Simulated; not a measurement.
# Optical response of a layer of In2Te3 (model structure), part 2 of 2

A sheet has no bulk dielectric constant, so the results for In2Te3 (model structure) are given per area. The structure is a model built here, which may or may not match a known phase.

DFT, PBE, plane-wave PAW, default files, scalar-relativistic, independent-particle optical response without local fields.

So far. Step 3 (Ground state and bands): There are states at the Fermi level within the smearing, so the occupations stay smeared and the carriers get a Drude term. The cell is left with forces up to 0.01 eV/Å after its relaxation.

## Step 4: Spectrum

The spectrum is a sum over vertical transitions between filled and empty bands at the fixed density, so many empty bands are needed.

This step: DFT, PBE, plane-wave PAW, default files, scalar-relativistic, independent-particle optical response without local fields.

Contents of input.yaml:

```yaml
crystal:
  lattice:
    - [4.2636182864, 0.0005169656, 0.0]
    - [2.1302566506, 3.6930094553, 0.0]
    - [0.0, 0.0, 22.1]
  atoms:
    - { symbol: Te, position: [0.6660229495, 0.6665018708, 0.6607427889] }
    - { symbol: Te, position: [0.9991944625, 0.9997924172, 0.3392572111] }
    - { symbol: Te, position: [0.332608706, 0.333147144, 0.5] }
    - { symbol: In, position: [-0.0005885407, -0.0001392448, 0.5909560733] }
    - { symbol: In, position: [0.6658059527, 0.6664335328, 0.4090439267] }
kpoints:
  mp_grid: { grid: [10, 10, 1] }
scf:
  occupations: { method: fermi_dirac, width: 0.05 }
hamiltonian:
  xc: pbe
  pseudopotentials: { kind: paw }
output:
  optics:
    e_range: [0, 20]
    de: 0.05
    sigma: 0.1
    drude_damping: 0.1
    nscf_kmesh: { grid: [14, 14, 1] }
    bands: { spectra_wanted_up_to: 20 }
```

The run is started by

```
$ dft run input.yaml --threads 4 --pin off --max-ram 8192MiB --backend cpu --events-out ev --progress --plain --runs-dir out
```

Numbers of over 12 decimals in the logs are rounded to 6 here.

What it wrote:

```text
[...]
Crystal: 5 atoms, lattice volume = 347.953 Å³
Basis set: ecut = 420 eV, 6759 PW (Γ)
Bands: 45, of which v1, the nominal top of the filled ones, is band 37 counted from 1 (36 counted from 0)
Symmetry: 2 space group operations
[...]
k-points: 52 of 100
[...]
SCF iter   1: F=—  HF=-32136.728489 eV  |F-HF|=—  |Δ(HF+E_count)|=         —  Δρ=1.23e-3  dr2=1.20e-2  ethr=1.77e-3  ⟨swp⟩=8.3  Hψ=10325  notcnv=0  defer=11
[...]
SCF iter  10: F=-32136.725571 eV  HF=-32136.725571 eV  |F-HF|=1.09e-11  |Δ(HF+E_count)|=  7.28e-11  Δρ=2.64e-8  dr2=4.39e-12  ethr=1.00e-12  ⟨swp⟩=11.5  Hψ=8441  notcnv=0
SCF 1 converged in 10 iterations: F = -32136.725571 eV  dr2 = 4.39e-12
[...]
output.optics: what the bands over the 167 summed would add to eps1, eps2 and the energy-loss function is held between a lower and an upper bound (6 Lanczos steps). eps1, eps2 and their loss function (loss_summed_bands) are given on every row as the summed bands alone make them. Along an axis, on a row where the two bounds hold the loss function to about 1 % of the greater of itself and 0.5 % of |1/eps|, its cell (loss_completed) is given, with the completed eps1 and eps2 that it is formed of (a cell that is left empty reads nan in the table and null in the record). The two bounds hold it so along every axis on all 400 rows up to 20.000 eV. [rest of the remark cut]
SCF converged after 10 iterations
Free energy (F): -32136.725571 eV
[...]
Internal energy: -32136.709782 eV  (E = F + TS)
E sigma→0 (E₀):  -32136.717676 eV
Entropy (-TS):   -0.015789 eV (-3.158 meV/atom)
Fermi energy:    0.759447 eV
[...]
--- Band table (eV; the first three rows and the last of 52) ---
  k-point 0: bands = [... 33 lower, 0.6360, 0.6378, 0.7264, 0.7283, 1.8608, 2.9390, 3.6008, 4.6077, ... 4 higher]
  k-point 1: bands = [... 33 lower, 0.0876, 0.2786, 0.5181, 0.7862, 2.3707, 2.9853, 4.0590, 4.5698, ... 4 higher]
  k-point 2: bands = [... 33 lower, -0.3699, 0.1204, 0.2083, 0.7548, 2.1420, 2.9094, 4.2941, 5.1712, ... 4 higher]
  k-point 51: bands = [... 33 lower, -1.1474, -0.4303, 0.2846, 0.4828, 0.4886, 2.2997, 4.0049, 5.0259, ... 4 higher]
```

Wall time 3.9 min (4 threads of AMD EPYC 9R45, shared host); peak memory 5 GiB; 11 min of CPU time.

This step gave:

```
strongest absorbance peak                           : 3.595 eV
peak absorbance                                     : 26.32 %
bands summed                                        : 167
spectra valid up to                                 : 28.43 eV
program's estimate of the k-sum error in Im epsilon : 0.05 %
electrons in the f-sum                              : 50.24
```

The absorbance of the free sheet, E ∥ x or y has structure finer than the step of the table below, so its rows give means over 0.5 eV, whole bins alone (the curve runs from 0.3 to 20 eV). Peaks (eV: height): 2.40: 22.9, 2.90: 22.7, 3.60: 26.3, 4.50: 22.5, 6.60: 17.7, 18.20: 4.65.

Table of absorbance of the free sheet, E ∥ x or y by photon energy; means over each step:

photon energy (eV), absorbance of the free sheet, E ∥ x or y (%) and a bar:
```
      1.0        2.4 #
      1.5        5.4 ######
      2.0       14.5 ####################
      2.5       19.2 ############################
      3.0       18.6 ###########################
      3.5       20.7 ##############################
      4.0       16.4 #######################
      4.5       19.1 ###########################
      5.0       18.3 ##########################
      5.5       11.8 ################
      6.0       13.6 ###################
      6.5       16.6 #######################
      7.0       13.0 ##################
      7.5       10.6 ##############
      8.0        8.3 ##########
      8.5        7.7 #########
      9.0        7.2 #########
      9.5        6.5 #######
     10.0        5.5 ######
     10.5        6.2 #######
     11.0        5.3 ######
     11.5        4.5 ####
     12.0        4.0 ####
     12.5        3.4 ###
     13.0        3.1 ##
     13.5        2.5 #
     14.0        2.3 #
     14.5        2.5 #
     15.0        2.4 #
     15.5        2.3 #
     16.0        2.2 #
     16.5        1.9 
     17.0        1.8 
     17.5        2.3 #
     18.0        3.5 ###
     18.5        4.1 ####
     19.0        3.4 ###
     19.5        3.0 ##
```

The Im polarisability per area, E ∥ x or y has structure finer than the step of the table below, so its rows give means over 0.5 eV, whole bins alone (the curve runs from 0.3 to 20 eV). Peaks (eV: height): 2.40: 19.9, 2.85: 16.4, 3.60: 16.1, 4.50: 10.3.

Table of Im polarisability per area, E ∥ x or y by photon energy; means over each step:

photon energy (eV), Im polarisability per area, E ∥ x or y (Å) and a bar:
```
      1.0        3.9 #######
      1.5        5.9 ###########
      2.0       13.4 ##########################
      2.5       15.4 ##############################
      3.0       12.4 ########################
      3.5       12.1 #######################
      4.0        7.9 ###############
      4.5        8.4 ################
      5.0        7.2 ##############
      5.5        3.9 #######
      6.0        4.2 ########
      6.5        4.9 #########
      7.0        3.4 ######
      7.5        2.5 #####
      8.0        1.8 ###
      8.5        1.6 ###
      9.0        1.4 ##
      9.5        1.2 ##
     10.0        0.9 #
     10.5        1.0 ##
     11.0        0.8 #
     11.5        0.7 #
     12.0        0.5 #
     12.5        0.4 #
     13.0        0.4 
     13.5        0.3 
     14.0        0.3 
     14.5        0.3 
     15.0        0.3 
     15.5        0.2 
     16.0        0.2 
     16.5        0.2 
     17.0        0.2 
     17.5        0.2 
     18.0        0.3 
     18.5        0.4 
     19.0        0.3 
     19.5        0.2
```

Re polarisability per area, E ∥ x or y against photon energy:

photon energy (eV), Re polarisability per area, E ∥ x or y (Å) and a bar from the least value:
```
        1        5.5 #################
        2       12.9 ##############################
        3       -2.6 ###
        4       -3.0 ##
        5       -4.0 
        6       -0.8 ######
        7       -3.2 #
        8       -2.6 ###
        9       -2.1 ###
       10       -1.7 ####
       11       -1.5 ####
       12       -1.2 #####
       13       -1.0 #####
       14       -0.8 ######
       15       -0.7 ######
       16       -0.6 ######
       17       -0.4 ######
       18       -0.2 #######
       19       -0.4 ######
       20       -0.3 #######
```

## Step 5: Outcome

* gap on the path: 0 eV
* strongest absorbance peak: 3.59 eV
* peak absorbance: 26.3 %

At this level (PBE, independent particles) the In2Te3 sheet is metallic or nearly so and absorbs 19.0 % of green light at normal incidence. In the base run the highest peak of the absorbance, the carriers’ rise at the lowest energies apart, is 26.3 % of normally incident light, at 3.59 eV (E ∥ x, up to 20 eV). In the base run ε includes the program's bounded estimate of what the bands above those summed add. The carriers' damping of 0.1 eV is typed, not computed; it shapes the response at the lowest energies. Spin-orbit coupling is left out although heavy atoms are present. In the base run the cell is 22.1 Å high, and the in-plane polarisability is (ε − 1) times that height over 4π; a run in another cell uses its own height. The Fermi-Dirac width of 0.05 eV acts as an electron temperature of 580 K in the carriers' term. Besides steps told in other documents, this task had 1 run with a known fault of program or setting; those not told in a step above aren't shown.

[Logs are printed without paths, hosts, clocks, repeated set-up lines and the standing remarks that a program may print on its own settings, such as how far it seeks lower states.]

[Hosts, paths, dates, database ids (printed as entryN), source tags and the programs' standing remarks are cut or masked in the printed files.]
